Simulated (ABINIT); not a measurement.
# AlN (F-43m): a self-consistent loop beyond G0W0, cycle by cycle, part 2 of 2

How far does self-consistency move the gap of AlN (F-43m)?

ABINIT 10.8.3; PBE and many-body steps on it, plane waves. Known limits of the many-body steps: not at the basis limit.

So far. Step 14 (Self-consistent COHSEX, cycle 4): Against the cycle before, the gap moves by −0.173 eV.

**17. Self-consistent COHSEX, cycle 5**

This step: self-consistent COHSEX on PBE, plane waves, norm-conserving pseudopotentials.

run.abi reads:

```
acell 3*1.0 Angstrom
rprim 
  -0.000000000000 2.183993559600 2.183993559600
  2.183993559600 -0.000000000000 2.183993559600
  2.183993559600 2.183993559600 -0.000000000000
ntypat 2
znucl 13 7
natom 2
typat 1 2
xred 
  0.000000000000 0.000000000000 0.000000000000
  0.750000000000 0.750000000000 0.750000000000
pp_dirpath "pseudos"
pseudos "Al.upf, N.upf"
ecut 36
ngkpt 6 6 6
nshiftk 1
shiftk 0 0 0
kptopt 1
chksymbreak 0
istwfk *1
occopt 1
irdwfk 1
optdriver 4
nband 99
gwcalctyp 27
ecutsigx 36
symsigma 0
nkptgw 16
kptgw 
  0.0000000000 0.0000000000 0.0000000000
  0.1666666667 0.0000000000 0.0000000000
  0.3333333333 0.0000000000 0.0000000000
  0.5000000000 0.0000000000 0.0000000000
  0.1666666667 0.1666666667 0.0000000000
  0.3333333333 0.1666666667 0.0000000000
  0.5000000000 0.1666666667 0.0000000000
  -0.3333333333 0.1666666667 0.0000000000
  -0.1666666667 0.1666666667 0.0000000000
  0.3333333333 0.3333333333 0.0000000000
  0.5000000000 0.3333333333 0.0000000000
  -0.3333333333 0.3333333333 0.0000000000
  0.5000000000 0.5000000000 0.0000000000
  0.5000000000 0.3333333333 0.1666666667
  -0.3333333333 0.3333333333 0.1666666667
  -0.3333333333 0.5000000000 0.1666666667
bdgw 
  1 13
  1 13
  1 13
  1 13
  1 13
  1 13
  1 13
  1 13
  1 13
  1 13
  1 13
  1 13
  1 13
  1 13
  1 13
  1 13
ecuteps 8
irdscr 1
irdqps 1
rhoqpmix 0.3
indata_prefix "in"
outdata_prefix "out"
tmpdata_prefix "tmp"
```

Launch:

```bash
> OMP_NUM_THREADS=1 mpirun -n 8 abinit run.abi > log
```

Run time: 36 s. Hardware: 8 MPI ranks of Intel Xeon 6975P-C (Granite Rapids), shared host; peak memory 1.8 GiB.

Numbers from this step:

```
quasiparticle gap on the mesh                         : 7.105 eV
gap of the density functional on the mesh             : 3.325 eV
k of the valence top                                  : 0, 0, 0
k of the conduction bottom                            : 0.5, 0.5, 0
least direct quasiparticle gap on the computed points : 8.005 eV
```

Against the cycle before, the gap moves by −0.136 eV.

**18. Screening, 6×6×6 mesh, 99 bands, screening to 217.7 eV**

This step: RPA screening on PBE, plane waves, norm-conserving pseudopotentials.

run.abi reads:

```
acell 3*1.0 Angstrom
rprim 
  -0.000000000000 2.183993559600 2.183993559600
  2.183993559600 -0.000000000000 2.183993559600
  2.183993559600 2.183993559600 -0.000000000000
ntypat 2
znucl 13 7
natom 2
typat 1 2
xred 
  0.000000000000 0.000000000000 0.000000000000
  0.750000000000 0.750000000000 0.750000000000
pp_dirpath "pseudos"
pseudos "Al.upf, N.upf"
ecut 36
ngkpt 6 6 6
nshiftk 1
shiftk 0 0 0
kptopt 1
chksymbreak 0
istwfk *1
occopt 1
irdwfk 1
optdriver 3
nband 99
ecuteps 8
inclvkb 2
awtr 1
symchi 1
gwcalctyp 27
nfreqre 1
nfreqim 0
mbpt_sciss 4.473 eV
nqptdm 1
qptdm 
  0 0 0
indata_prefix "in"
outdata_prefix "out"
tmpdata_prefix "tmp"
```

Elapsed: 2.1 s, on 8 MPI ranks; peak memory 0.15 GiB.

Numbers from this step:

| Item | Value |
| --- | --- |
| ε∞ with local fields, on this mesh, along the program's q direction | 3.269 |
| the same without local fields | 3.513 |
| plasma frequency | 23.01 eV |
| plane waves in the screening matrix | 169 |

This screening uses the functional's bands under a rigid shift, the mean opening of the cycle before.

**19. Screening, 6×6×6 mesh, 99 bands, screening to 217.7 eV**

This step: RPA screening on PBE from quasiparticle energies and orbitals, plane waves, norm-conserving pseudopotentials.

Changes to run.abi since step 18:

```diff
@@ -32,6 +32,20 @@
 nfreqim 0
-mbpt_sciss 4.473 eV
-nqptdm 1
+irdqps 1
+nqptdm 15
 qptdm 
-  0 0 0
+  0.1666666667 0.0000000000 0.0000000000
+  0.3333333333 0.0000000000 0.0000000000
+  0.5000000000 0.0000000000 0.0000000000
+  0.1666666667 0.1666666667 0.0000000000
+  0.3333333333 0.1666666667 0.0000000000
+  0.5000000000 0.1666666667 0.0000000000
+  -0.3333333333 0.1666666667 0.0000000000
+  -0.1666666667 0.1666666667 0.0000000000
+  0.3333333333 0.3333333333 0.0000000000
+  0.5000000000 0.3333333333 0.0000000000
+  -0.3333333333 0.3333333333 0.0000000000
+  0.5000000000 0.5000000000 0.0000000000
+  0.5000000000 0.3333333333 0.1666666667
+  -0.3333333333 0.3333333333 0.1666666667
+  -0.3333333333 0.5000000000 0.1666666667
 indata_prefix "in"
```

mrgscr.stdin reads:

```
2
merged
q0_SCR
out_SCR
1
```

Launch:

```bash
> OMP_NUM_THREADS=1 mpirun -n 8 abinit run.abi > log; mrgscr < mrgscr.stdin
```

Wall time 15 s (8 MPI ranks); peak memory 1.1 GiB.

Numbers from this step:

- plasma frequency: 23.01 eV
- plane waves in the screening matrix: 169

This screening reads the quasiparticle levels of the cycle before.

**20. Self-consistent COHSEX, cycle 6**

This step: self-consistent COHSEX on PBE, plane waves, norm-conserving pseudopotentials.

Changes to run.abi since step 19:

```diff
@@ -23,14 +23,10 @@
 irdwfk 1
-optdriver 3
+optdriver 4
 nband 99
-ecuteps 8
-inclvkb 2
-awtr 1
-symchi 1
 gwcalctyp 27
-nfreqre 1
-nfreqim 0
-irdqps 1
-nqptdm 15
-qptdm 
+ecutsigx 36
+symsigma 0
+nkptgw 16
+kptgw 
+  0.0000000000 0.0000000000 0.0000000000
   0.1666666667 0.0000000000 0.0000000000
@@ -50,2 +46,23 @@
   -0.3333333333 0.5000000000 0.1666666667
+bdgw 
+  1 13
+  1 13
+  1 13
+  1 13
+  1 13
+  1 13
+  1 13
+  1 13
+  1 13
+  1 13
+  1 13
+  1 13
+  1 13
+  1 13
+  1 13
+  1 13
+ecuteps 8
+irdscr 1
+irdqps 1
+rhoqpmix 0.3
 indata_prefix "in"
```

Launch:

```bash
> OMP_NUM_THREADS=1 mpirun -n 8 abinit run.abi > log
```

Run time: 35 s. Hardware: 8 MPI ranks; peak memory 1.8 GiB.

This step gave:

```yaml
quasiparticle_gap_on_the_mesh: 7.053 eV
gap_of_the_density_functional_on_the_mesh: 3.325 eV
k_of_the_valence_top: 0, 0, 0
k_of_the_conduction_bottom: 0.5, 0.5, 0
least_direct_quasiparticle_gap_on_the_computed_points: 7.958 eV
```

Against the cycle before, the gap moves by −0.052 eV.

**21. Screening, 6×6×6 mesh, 99 bands, screening to 217.7 eV**

This step: RPA screening on PBE, plane waves, norm-conserving pseudopotentials.

run.abi reads:

```
acell 3*1.0 Angstrom
rprim 
  -0.000000000000 2.183993559600 2.183993559600
  2.183993559600 -0.000000000000 2.183993559600
  2.183993559600 2.183993559600 -0.000000000000
ntypat 2
znucl 13 7
natom 2
typat 1 2
xred 
  0.000000000000 0.000000000000 0.000000000000
  0.750000000000 0.750000000000 0.750000000000
pp_dirpath "pseudos"
pseudos "Al.upf, N.upf"
ecut 36
ngkpt 6 6 6
nshiftk 1
shiftk 0 0 0
kptopt 1
chksymbreak 0
istwfk *1
occopt 1
irdwfk 1
optdriver 3
nband 99
ecuteps 8
inclvkb 2
awtr 1
symchi 1
gwcalctyp 27
nfreqre 1
nfreqim 0
mbpt_sciss 4.426 eV
nqptdm 1
qptdm 
  0 0 0
indata_prefix "in"
outdata_prefix "out"
tmpdata_prefix "tmp"
```

Wall time 2.6 s (8 MPI ranks); peak memory 0.14 GiB.

This step gave:

```yaml
eps_infinity_with_local_fields_on_this_mesh_along_the_program_s_q_direction: 3.277
the_same_without_local_fields: 3.522
plasma_frequency: 23.01 eV
plane_waves_in_the_screening_matrix: 169
```

This screening uses the functional's bands under a rigid shift, the mean opening of the cycle before.

**22. Screening, 6×6×6 mesh, 99 bands, screening to 217.7 eV**

This step: RPA screening on PBE from quasiparticle energies and orbitals, plane waves, norm-conserving pseudopotentials.

Changes to run.abi since step 21:

```diff
@@ -32,6 +32,20 @@
 nfreqim 0
-mbpt_sciss 4.426 eV
-nqptdm 1
+irdqps 1
+nqptdm 15
 qptdm 
-  0 0 0
+  0.1666666667 0.0000000000 0.0000000000
+  0.3333333333 0.0000000000 0.0000000000
+  0.5000000000 0.0000000000 0.0000000000
+  0.1666666667 0.1666666667 0.0000000000
+  0.3333333333 0.1666666667 0.0000000000
+  0.5000000000 0.1666666667 0.0000000000
+  -0.3333333333 0.1666666667 0.0000000000
+  -0.1666666667 0.1666666667 0.0000000000
+  0.3333333333 0.3333333333 0.0000000000
+  0.5000000000 0.3333333333 0.0000000000
+  -0.3333333333 0.3333333333 0.0000000000
+  0.5000000000 0.5000000000 0.0000000000
+  0.5000000000 0.3333333333 0.1666666667
+  -0.3333333333 0.3333333333 0.1666666667
+  -0.3333333333 0.5000000000 0.1666666667
 indata_prefix "in"
```

mrgscr.stdin is that of step 19.

Launch:

```bash
> OMP_NUM_THREADS=1 mpirun -n 8 abinit run.abi > log; mrgscr < mrgscr.stdin
```

Run time: 14 s. Hardware: 8 MPI ranks; peak memory 1.1 GiB; 1.8 min of CPU time.

Numbers from this step:

```yaml
plasma_frequency: 23.01 eV
plane_waves_in_the_screening_matrix: 169
```

This screening reads the quasiparticle levels of the cycle before.

**23. Self-consistent COHSEX, cycle 7**

This step: self-consistent COHSEX on PBE, plane waves, norm-conserving pseudopotentials.

Changes to run.abi since step 22:

```diff
@@ -23,14 +23,10 @@
 irdwfk 1
-optdriver 3
+optdriver 4
 nband 99
-ecuteps 8
-inclvkb 2
-awtr 1
-symchi 1
 gwcalctyp 27
-nfreqre 1
-nfreqim 0
-irdqps 1
-nqptdm 15
-qptdm 
+ecutsigx 36
+symsigma 0
+nkptgw 16
+kptgw 
+  0.0000000000 0.0000000000 0.0000000000
   0.1666666667 0.0000000000 0.0000000000
@@ -50,2 +46,23 @@
   -0.3333333333 0.5000000000 0.1666666667
+bdgw 
+  1 13
+  1 13
+  1 13
+  1 13
+  1 13
+  1 13
+  1 13
+  1 13
+  1 13
+  1 13
+  1 13
+  1 13
+  1 13
+  1 13
+  1 13
+  1 13
+ecuteps 8
+irdscr 1
+irdqps 1
+rhoqpmix 0.3
 indata_prefix "in"
```

Launch:

```bash
> OMP_NUM_THREADS=1 mpirun -n 8 abinit run.abi > log
```

Wall time 34 s (8 MPI ranks); peak memory 1.8 GiB; 4.5 min of CPU time.

This step gave:

- quasiparticle gap on the mesh: 7.056 eV
- gap of the density functional on the mesh: 3.325 eV
- k of the valence top: 0, 0, 0
- k of the conduction bottom: 0.5, 0.5, 0
- least direct quasiparticle gap on the computed points: 7.952 eV

Against the cycle before, the gap moves by +0.003 eV.

**24. The runs together**

Times are wall times on 8 MPI ranks of Intel Xeon 6975P-C (Granite Rapids), shared host, good to a factor of about two. A run's time includes the screening step that it read.

```
                            run   mesh  bands  screening cutoff (eV)  DFT gap (eV)  gap on the mesh (eV)  direct (eV)  ε∞ used  time
                           G0W0  6×6×6     99                  217.7         3.325                 4.518        5.586     4.35  21 s
self-consistent COHSEX, cycle 1  6×6×6     99                  217.7         3.325                 6.563        7.241     4.35  52 s
self-consistent COHSEX, cycle 2  6×6×6     99                  217.7         3.325                 7.399        8.099     3.40  51 s
self-consistent COHSEX, cycle 3  6×6×6     99                  217.7         3.325                 7.414        8.200     3.25  51 s
self-consistent COHSEX, cycle 4  6×6×6     99                  217.7         3.325                 7.241        8.104     3.24  51 s
self-consistent COHSEX, cycle 5  6×6×6     99                  217.7         3.325                 7.105        8.005     3.25  52 s
self-consistent COHSEX, cycle 6  6×6×6     99                  217.7         3.325                 7.053        7.958     3.27  52 s
self-consistent COHSEX, cycle 7  6×6×6     99                  217.7         3.325                 7.056        7.952     3.28  51 s
```

**25. Summary of results**

- G0W0: 4.518 eV
- self-consistent COHSEX, cycle 1: 6.563 eV
- self-consistent COHSEX, cycle 2: 7.399 eV
- self-consistent COHSEX, cycle 3: 7.414 eV
- self-consistent COHSEX, cycle 4: 7.241 eV
- self-consistent COHSEX, cycle 5: 7.105 eV
- self-consistent COHSEX, cycle 6: 7.053 eV
- self-consistent COHSEX, cycle 7: 7.056 eV
- known limits: not at the basis limit

What this shows: Only the bands that the input lists are updated; the others, empty or deep, keep the functional's energies or take a rigid shift. Self-consistent COHSEX ends at 7.06 eV, +2.54 eV from G0W0, after 7 cycles that took 5.7 min beside the first screening; the last moved the gap by 0.003 eV. Bands and cutoff are finite, so the gap is not at the basis limit. The miss can reach some tenths of an eV and take either sign; the mesh is an error of its own. In the updated screening the q = 0 part is built from Kohn-Sham bands under a rigid shift, the other q from the quasiparticle levels.

[Paths, hosts, dates, memory and timing lines, banners, echoed tables and standing remarks are left out of the program output.]

[Logs are printed without paths, hosts, clocks, repeated set-up lines and the standing remarks that a program may print on its own settings, such as how far it seeks lower states.]

[Runs of the session that timed out or met a known fault of the program may be left out.]

[Hosts, paths, dates, database ids (printed as entryN), source tags and the programs' standing remarks are cut or masked in the printed files.]

[G0W0 gaps are taken among the corrected bands and points alone; a level outside them can change the order at an edge.]

[Where the unnamed code stands beside ABINIT at settings called matched, ABINIT's density can come from a denser mesh and the files from another edition; pairs whose starting gaps differed by over 0.03 eV were left out, so agreement reads better than it is.]
